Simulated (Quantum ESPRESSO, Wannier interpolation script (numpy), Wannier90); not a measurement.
# Tl: Hall response under strain, part 2 of 2

Aim: follow the Hall conductivities of Tl as the cell is strained.

Quantum ESPRESSO and Wannier90; PBE, plane waves, spinors with spin–orbit coupling; Wannier interpolation.

So far. Step 2 (Self-consistent run, Quantum ESPRESSO): The run, held to time reversal, converged; its Fermi energy lies at 10.00 eV on this program's zero. Step 7 (SCF on spinors, Quantum ESPRESSO): The run, held to time reversal, converged; its Fermi energy lies at 9.40 eV on this program's zero.

### Step 10. SCF on spinors, Quantum ESPRESSO

Level of this step: PBE plane-wave DFT on spinors with spin-orbit coupling, PseudoDojo norm-conserving fully relativistic potentials (Quantum ESPRESSO).

The cell is changed (volume strain +0.030, counted from the unstrained cell), and the chain is run anew.

The cell differs from the one that the last finished run ended in (a 3.454 → 3.421 Å, b 3.454 → 3.421 Å, c 3.454 → 3.421 Å).

Contents of scf.in:

```
&control
  calculation = 'scf', prefix = 'w', outdir = './tmp', pseudo_dir = './pseudo'
/
&system
  ibrav = 0, nat = 1, ntyp = 1
  ecutwfc = 53
  occupations = 'smearing', smearing = 'fd', degauss = 0.003675
  nbnd = 21
  noncolin = .true., lspinorb = .true.
/
&electrons
  conv_thr = 1e-09, mixing_beta = 0.4, mixing_mode = 'plain', electron_maxstep = 100
/
CELL_PARAMETERS angstrom
 -1.97536272 1.97536272 1.97536272
 1.97536272 -1.97536272 1.97536272
 1.97536272 1.97536272 -1.97536272
ATOMIC_SPECIES
 Tl 1.0 Tl.upf
ATOMIC_POSITIONS crystal
 Tl 0.00000000 0.00000000 0.00000000
K_POINTS automatic
 8 8 8 0 0 0
```

Launch:

```
$ OMP_NUM_THREADS=1 mpirun -n 4 pw.x -nk 4 -in scf.in > scf.out
```

Log:

```text
[excerpt: banner, timings and solver notes left out]
[banner, memory and clock lines left out]
     bravais-lattice index     =            0
     lattice parameter (alat)  =       6.4656  a.u.
     unit-cell volume          =     208.0641 (a.u.)^3
     number of atoms/cell      =            1
     number of atomic types    =            1
     number of electrons       =        13.00
     number of Kohn-Sham states=           21
[...]
The total energy is F=E-TS. E is the sum of the following terms:
     one-electron contribution =     -22.34499201 Ry
     hartree contribution      =      21.53676286 Ry
     xc contribution           =     -38.13771152 Ry
     ewald contribution        =     -82.37983248 Ry
     convergence has been achieved in   8 iterations
     XML data file, charge density, pseudopotentials, collected wavefunctions
                                        0.00s GPU  (     286 calls)
                                        0.00s GPU  (     286 calls)
[key lines of the parts left out:]
!    total energy              =    -121.32660650 Ry
the Fermi energy is     9.5880 ev
```

Elapsed: 5.7 s, on 4 MPI ranks of Arm Neoverse V2, shared host.

Numbers from this step:

| Quantity | Value |
| --- | --- |
| Fermi energy | 9.588 eV |

The run, held to time reversal, converged; its Fermi energy lies at 9.59 eV on this program's zero.

### Step 11. Wannier90

Wannier90 is run for this member, with no localisation steps.

Contents of w.win:

```
num_wann = 8
num_bands = 14
exclude_bands = 1-10
dis_win_max = 22.09
dis_froz_max = 12.15
dis_num_iter = 100
dis_conv_tol = 1e-7
dis_mix_ratio = 0.8
num_iter = 0
conv_tol = 1e-6
conv_window = 4
num_print_cycles = 50
guiding_centres = true
spinors = true
spn_formatted = true
write_u_matrices = true
begin projections
f=0.000000,0.000000,0.000000:s;p
end projections
begin unit_cell_cart
ang
 -1.97536272 1.97536272 1.97536272
 1.97536272 -1.97536272 1.97536272
 1.97536272 1.97536272 -1.97536272
end unit_cell_cart
begin atoms_frac
Tl 0.00000000 0.00000000 0.00000000
end atoms_frac
mp_grid = 5 5 5
begin kpoints
 0.0000000000 0.0000000000 0.0000000000
 0.0000000000 0.0000000000 0.2000000000
 0.0000000000 0.0000000000 0.4000000000
 ... (the rest of the uniform mesh)
end kpoints
```

Launch:

```
$ OMP_NUM_THREADS=1 mpirun -n 4 wannier90.x w > wannier90.out
```

Log:

```text
[excerpt: banners, tables of k-points and intermediate centres left out]
                                    SYSTEM
                                    ------
                              Lattice Vectors (Ang)
                    a_1    -1.975363   1.975363   1.975363
                    a_2     1.975363  -1.975363   1.975363
                    a_3     1.975363   1.975363  -1.975363
                   Unit Cell Volume:      30.83192  (Ang^3)
                        Reciprocal-Space Vectors (Ang^-1)
                    b_1    -0.000000   1.590388   1.590388
[...]
 All done: wannier90 exiting
```

Read from the output:

```yaml
gauge_invariant_spread: 15.33 Å²
diagonal_spread: 0.004838 Å²
off_diagonal_spread: 6.963 Å²
total_spread: 22.30 Å²
```

Interpolated by postw90 (geninterp) along a path through the zone, the model misses the run's bands near the Fermi energy by 214 meV r.m.s. (442 meV at most).

### Step 12. Interpolation on dense meshes

The same sums are made on Wannier90's model.

Contents of berry.in:

```
seed = w
model = wannier90
reduce_mesh = true
fermi_energy = 9.58798
temperature = 300
threads = 4
electrons = 3
meshes = 35 35 35  75 75 75  110 110 110
outer_window = 0.03 22.09
frozen_window = 0.03 12.15
broadening = 0.1
```

Launch:

```
$ python berry.py berry.in
```

Log:

```text
Wannier interpolation of Berry-phase quantities

 bands 14, functions 8, k-points 125 (5 5 5), neighbours 12
 states in the outer window: 8 to 12; frozen: 2 to 6
 subspace: Omega_I = 15.3296 A^2 [...]; least singular value of the projections 5.37e-01; [...]; share on the trial orbitals 0.9807
 total spread 22.2979 A^2
   n      centre (A)                     spread (A^2)
   1    0.0000    0.0000    0.0000     1.9140
   2    0.0000    0.0000    0.0000     1.9140
   3    0.0000    0.0000    0.0000     3.0781
   4    0.0000    0.0000    0.0000     3.0781
   5    0.0000    0.0000    0.0000     3.0784
   6    0.0000    0.0000    0.0000     3.0784
[...]
sums are averaged over 96 operations of the point group (48 with time reversal)
 Fermi level of the model for 3 electrons at 300 K: 9.5659 eV (-22 meV from the typed one)
 model ready after 0 s

 anomalous Hall conductivity at the Fermi level (S/cm)
   mesh            T = 0: yz          zx          xy    |  T: yz          zx          xy       seconds   points summed
   35   35   35          0.0         0.0         0.0  |         0.0         0.0         0.0       1.0     42875
   75   75   75          0.0         0.0         0.0  |         0.0         0.0         0.0       0.4     15000
  110  110  110          0.0         0.0         0.0  |         0.0         0.0         0.0       1.0     41000
 mesh 35 35 35: spin Hall z:xy x:yz y:zx    -377.9    -377.9    -377.9; orbital    1381.0    1381.0    1381.0; Nernst   0.000   0.000   0.000
 mesh 75 75 75: spin Hall z:xy x:yz y:zx    -377.7    -377.7    -377.7; orbital    1380.1    1380.1    1380.1; Nernst   0.000   0.000   0.000
 mesh 110 110 110: spin Hall z:xy x:yz y:zx    -378.0    -378.0    -378.0; orbital    1380.3    1380.3    1380.3; Nernst   0.000   0.000   0.000
 largest part removed by the averaging on the shifted mesh 35 35 35 (noise of model and mesh): ahc 0, shc 1, ohc 3

 at the Fermi level, T = 300 K: states below 3.000, density of states 0.523 /eV a cell
[...]
plasma energies xx yy zz (eV):    7.628    7.628    7.628
[...]
spin Hall conductivity ((hbar/e) S/cm); rows current, columns field
   x         0.0        0.0        0.0
             0.0        0.0     -378.0
             0.0      378.0        0.0
   y         0.0        0.0      378.0
             0.0        0.0        0.0
          -378.0        0.0        0.0
   z         0.0     -378.0        0.0
           378.0        0.0        0.0
             0.0        0.0        0.0
 orbital (atom-centred) Hall conductivity ((hbar/e) S/cm); rows current, columns field
   x         0.0        0.0        0.0
             0.0        0.0     1380.3
             0.0    -1380.3        0.0
   y         0.0        0.0    -1380.3
             0.0        0.0        0.0
          1380.3        0.0        0.0
   z         0.0     1380.3        0.0
         -1380.3        0.0        0.0
             0.0        0.0        0.0
[...]
done after 3 s
```

Wall time 3.2 s (4 threads); peak memory 0.1 GiB.

The model misses the run's bands near the Fermi energy by more than 50 meV r.m.s. or 400 meV, so its sums are not taken as properties.

Numbers from this step:

| Quantity | Value |
| --- | --- |
| least singular value of the projections | 0.5373 |
| miss along the path near the Fermi energy, r.m.s. | 0.2141 eV |
| miss along the path near the Fermi energy, largest | 0.4415 eV |

### Step 13. Summary of results

```yaml
comparison: none obtained
```

In words: Fewer than two runs gave values that stand (unstrained: the model missed its limits, volume strain +0.060: the model missed its limits and volume strain +0.030: the model missed its limits), so the series gives no comparison.

[Logs and program files are shortened in this print: banners, set-up blocks, solver, clock and traceback lines can be left out without a mark of their own.]

[Logs are printed without paths, hosts, clocks, repeated set-up lines and the standing remarks that a program may print on its own settings, such as how far it seeks lower states.]

[Hosts, paths, dates, database ids (printed as entryN), source tags and the programs' standing remarks are cut or masked in the printed files.]

[Where a cell is said to come from a database of computed structures, the database is the Materials Project.]

[Lattice constants of own cells that a recipe calls measured were typed without a cited source.]

[This study's Quantum ESPRESSO runs used version 7.5.]
